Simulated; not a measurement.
**LaCoPO: which magnetic order is lowest**

A self-consistent run ends on one state, which hangs on the start. Several orders of LaCoPO are therefore started and their energies compared.

Program: an electronic-structure code. Level of theory: PBEsol; plane-wave spin-polarised DFT, collinear, default PAW files, self-consistent single point. Results are calculated unless marked as measured.

Experimental background.

“Common effect of chemical and external pressures on the magnetic properties of RECoPO (RE = La, Pr)” (2012, arxiv:1212.5087) reports for LaCoPO, 1111-type tetragonal, by SQUID dc magnetization (powder; value independent of pressure up to 10 kbar, 5 K): moment (ordered moment per Co) 0.3 ± 0.02 μB [estimated from powder magnetization curves in applied field; weakly itinerant …].

This is a report of a sequence of runs, with most program output left out.

In doubt: warnings of the run leave room for a lower electronic state (step 3), so energies may not be the lowest and differences between runs may mislead.

## Step 1: Starting point

It takes space group P4/nmm (No. 129, tetragonal). Conventional cell: a = 3.991 Å, b = 3.991 Å, c = 8.265 Å, α = 90.00°, β = 90.00°, γ = 90.00°. La has 4 O at 2.36 Å nearest. Nearest to Co lie 4 P at 2.22 Å. P has 4 Co at 2.22 Å nearest. Nearest to O lie 4 La at 2.36 Å. Farther neighbours and most contacts between anions are not listed.

## Step 2: Run 1 (ferro ++)

The density is converged from the given moments; the state reached depends on that start.

All moments start parallel, the simplest order.

input.yaml reads:

```yaml
crystal:
  lattice:
    - [3.991256, 0.0, 0.0]
    - [0.0, 3.991256, 0.0]
    - [0.0, 0.0, 8.264926]
  atoms:
    - { symbol: La, position: [0.0, 0.5, 0.846868] }
    - { symbol: La, position: [0.5, 0.0, 0.153132] }
    - { symbol: Co, position: [0.5, 0.5, 0.5], spin: 2.0 }
    - { symbol: Co, position: [0.0, 0.0, 0.5], spin: 2.0 }
    - { symbol: P, position: [0.5, 0.0, 0.618369] }
    - { symbol: P, position: [0.0, 0.5, 0.381631] }
    - { symbol: O, position: [0.0, 0.0, 0.0] }
    - { symbol: O, position: [0.5, 0.5, 0.0] }
magnetization:
  spin_polarized: true
kpoints:
  mp_grid: { grid: [8, 8, 4] }
hamiltonian:
  xc: pbesol
scf:
  occupations: { method: fermi_dirac, width: 0.05 }
  lower_state_search: "off"
checkpoint:
  write: ground.run
  compress: false
  write_wavefunctions: false
  write_every: 100000
```

Started as:

```bash
dft run input.yaml --threads 4 --pin off --max-ram 15360MiB --backend cpu --events-out ev --progress --plain --runs-dir out
```

Run time: 16 s. Hardware: 4 threads of Arm Neoverse V2, shared host; peak memory 0.77 GiB.

Site moment by atom:

| atom | site moment (μB) |
| --- | --- |
| La1 | 0.001 |
| La2 | 0.001 |
| Co3 | 0.567 |
| Co4 | 0.567 |
| P5 | 0.003 |
| P6 | 0.003 |
| O7 | 0.000 |
| O8 | 0.000 |

The run ends ferromagnetic, with moments up to 0.567 μB.

## Step 3: Start 2: antiferro +−

Now an order with opposed moments, at the same cutoff and smearing.

Edit input.yaml of step 2 so:

```diff
@@ -9,3 +9,3 @@
     - { symbol: Co, position: [0.5, 0.5, 0.5], spin: 2.0 }
-    - { symbol: Co, position: [0.0, 0.0, 0.5], spin: 2.0 }
+    - { symbol: Co, position: [0.0, 0.0, 0.5], spin: -2.0 }
     - { symbol: P, position: [0.5, 0.0, 0.618369] }
```

Wall time 55 s (4 threads); peak memory 0.73 GiB; 3.6 min of CPU time.

The site moment vanishes on all atoms.

The run ends non-magnetic by the rule used here (no moment over 0.15 μB; the largest is 0.000), 3.28 meV an atom above the first run in free energy.

## Step 4: Start 3: antiferro q=(1/2,1/2,0) +−+−

Wavevectors q are in fractions of the reciprocal vectors of the first cell as typed.

The cell is doubled to 16 atoms to hold this order.

input.yaml reads:

```yaml
crystal:
  lattice:
    - [7.982512, 0.0, 0.0]
    - [3.991256, 3.991256, 0.0]
    - [0.0, 0.0, 8.264926]
  atoms:
    - { symbol: La, position: [0.75, 0.5, 0.846868] }
    - { symbol: La, position: [0.25, 0.5, 0.846868] }
    - { symbol: La, position: [0.25, 0.0, 0.153132] }
    - { symbol: La, position: [0.75, 0.0, 0.153132] }
    - { symbol: Co, position: [0.0, 0.5, 0.5], spin: 2.0 }
    - { symbol: Co, position: [0.5, 0.5, 0.5], spin: -2.0 }
    - { symbol: Co, position: [0.0, 0.0, 0.5], spin: 2.0 }
    - { symbol: Co, position: [0.5, 0.0, 0.5], spin: -2.0 }
    - { symbol: P, position: [0.25, 0.0, 0.618369] }
    - { symbol: P, position: [0.75, 0.0, 0.618369] }
    - { symbol: P, position: [0.75, 0.5, 0.381631] }
    - { symbol: P, position: [0.25, 0.5, 0.381631] }
    - { symbol: O, position: [0.0, 0.0, 0.0] }
    - { symbol: O, position: [0.5, 0.0, 0.0] }
    - { symbol: O, position: [0.0, 0.5, 0.0] }
    - { symbol: O, position: [0.5, 0.5, 0.0] }
magnetization:
  spin_polarized: true
kpoints:
  mp_grid: { grid: [4, 8, 4] }
hamiltonian:
  xc: pbesol
scf:
  occupations: { method: fermi_dirac, width: 0.05 }
  lower_state_search: "off"
checkpoint:
  write: ground.run
  compress: false
  write_wavefunctions: false
  write_every: 100000
```

It took 33 s on 4 threads; peak memory 1.7 GiB; 2.2 min of CPU time.

Site moment by atom:

| atom | site moment (μB) |
| --- | --- |
| La1 | 0.000 |
| La2 | 0.000 |
| La3 | 0.000 |
| La4 | 0.000 |
| Co5 | 0.108 |
| Co6 | -0.108 |
| Co7 | 0.108 |
| Co8 | -0.108 |
| P9 | 0.000 |
| P10 | 0.000 |
| P11 | 0.000 |
| P12 | 0.000 |
| O13 | 0.000 |
| O14 | 0.000 |
| O15 | 0.000 |
| O16 | 0.000 |

The run ends non-magnetic by the rule used here (no moment over 0.15 μB; the largest is 0.108), 3.27 meV an atom above the first run in free energy.

## Step 5: Run 4 (antiferro q=(0,1/2,0) +−+−)

The cell is doubled to 16 atoms to hold this order.

This run holds the same structure in another cell (a 7.983 → 3.991 Å, b 5.644 → 7.983 Å, γ 45.0 → 90.0°).

input.yaml reads:

```yaml
crystal:
  lattice:
    - [3.991256, 0.0, 0.0]
    - [0.0, 7.982512, 0.0]
    - [0.0, 0.0, 8.264926]
  atoms:
    - { symbol: La, position: [0.0, 0.25, 0.846868] }
    - { symbol: La, position: [0.0, 0.75, 0.846868] }
    - { symbol: La, position: [0.5, 0.0, 0.153132] }
    - { symbol: La, position: [0.5, 0.5, 0.153132] }
    - { symbol: Co, position: [0.5, 0.25, 0.5], spin: 2.0 }
    - { symbol: Co, position: [0.5, 0.75, 0.5], spin: -2.0 }
    - { symbol: Co, position: [0.0, 0.0, 0.5], spin: 2.0 }
    - { symbol: Co, position: [0.0, 0.5, 0.5], spin: -2.0 }
    - { symbol: P, position: [0.5, 0.0, 0.618369] }
    - { symbol: P, position: [0.5, 0.5, 0.618369] }
    - { symbol: P, position: [0.0, 0.25, 0.381631] }
    - { symbol: P, position: [0.0, 0.75, 0.381631] }
    - { symbol: O, position: [0.0, 0.0, 0.0] }
    - { symbol: O, position: [0.0, 0.5, 0.0] }
    - { symbol: O, position: [0.5, 0.25, 0.0] }
    - { symbol: O, position: [0.5, 0.75, 0.0] }
magnetization:
  spin_polarized: true
kpoints:
  mp_grid: { grid: [8, 4, 4] }
hamiltonian:
  xc: pbesol
scf:
  occupations: { method: fermi_dirac, width: 0.05 }
  lower_state_search: "off"
checkpoint:
  write: ground.run
  compress: false
  write_wavefunctions: false
  write_every: 100000
```

The job ended after 35 s (4 threads; peak memory 1.9 GiB).

The run ends antiferromagnetic, with moments up to 0.245 μB, 3.05 meV an atom above the first run in free energy.

## Step 6: Energies of the orders

Lowest of the starts tried; no proof of the ground state; «order kept» is no where a typed moment turned over or fell under 0.15 μB. Ranking, by row:

| typed order | final state | order kept | energy over the lowest (meV an atom) | energy (meV a magnetic atom) | largest moment (μB) | net moment (μB a cell) | atoms |
| --- | --- | --- | --- | --- | --- | --- | --- |
| ferro ++ | ferromagnetic | yes | 0 | 0 | 0.567 | 1.165 | 8 |
| antiferro q=(0,1/2,0) +-+- | antiferromagnetic | yes | 3.054 | 12.22 | 0.245 | 0 | 16 |
| antiferro q=(1/2,1/2,0) +-+- | non-magnetic | no | 3.27 | 13.08 | 0.108 | 0 | 16 |
| antiferro +- | non-magnetic | no | 3.281 | 13.12 | 0 | 0 | 8 |

## Step 7: Results

| Property | Result |
| --- | --- |
| lowest state found | ferromagnetic (typed ferro ++) |
| largest site moment in that state | 0.567 μB |
| net moment a cell in that state | 1.16 μB |
| next state | antiferromagnetic, 12.2 meV a magnetic atom higher |

In words: Of the runs that finished, the ferromagnetic state from the start «ferro ++» lies lowest, with moments up to 0.567 μB, 12 meV a magnetic atom below the next, an antiferromagnetic state. 2 of 4 starts lost or turned typed moments, so their energies belong to the state reached, not the one typed. A coupling run on the lowest state with moments reads a negative rotation (-0.38 meV a cell at q = (0.00, 0.20, 0.00) of its cell, a point of a coarse mesh), so another order, collinear or not, may lie lower; for orders in the ranking the self-consistent energies outweigh this reading.

**Limits.** Only free energies at a smearing of 0.05 eV are compared; with states at the Fermi level the differences shift at zero width. Only the starts of this study were tried, which is no proof of the ground state: further patterns and wavevectors are not in the ranking. Computed site moments are spin alone, and a bulk measurement is set against the net moment of the parallel state; measured ones hold the orbital part as well. The cell is a computed entry of a database, at its computed volume; whether it is the phase that this substance takes at low temperature was not checked, so the results belong to this structure alone. The program's own search for lower states was off in the run that this rests on. This state has no gap, for one spin at least. Whether the real crystal is a metal was not checked: correlation or a distortion that this level or cell lacks can open a gap in such compounds.

Calculation against experiment:

| quantity | measured | PBEsol |
| --- | --- | --- |
| moment (net of the parallel state, a Co) (μB) | 0.3 | 0.58 (+94.1 %) |

Measured values from arxiv:1212.5087 (2012).

Verdict: The moment is off by +94.1 %. No cell relaxation is part of this session.

[Logs and program files are shortened in this print: banners, set-up blocks, solver, clock and traceback lines can be left out without a mark of their own.]

[Logs are printed without paths, hosts, clocks, repeated set-up lines and the standing remarks that a program may print on its own settings, such as how far it seeks lower states.]

[Hosts, paths, dates, database ids (printed as entryN), source tags and the programs' standing remarks are cut or masked in the printed files.]

[Where a cell is said to come from a database of computed structures, the database is the Materials Project.]
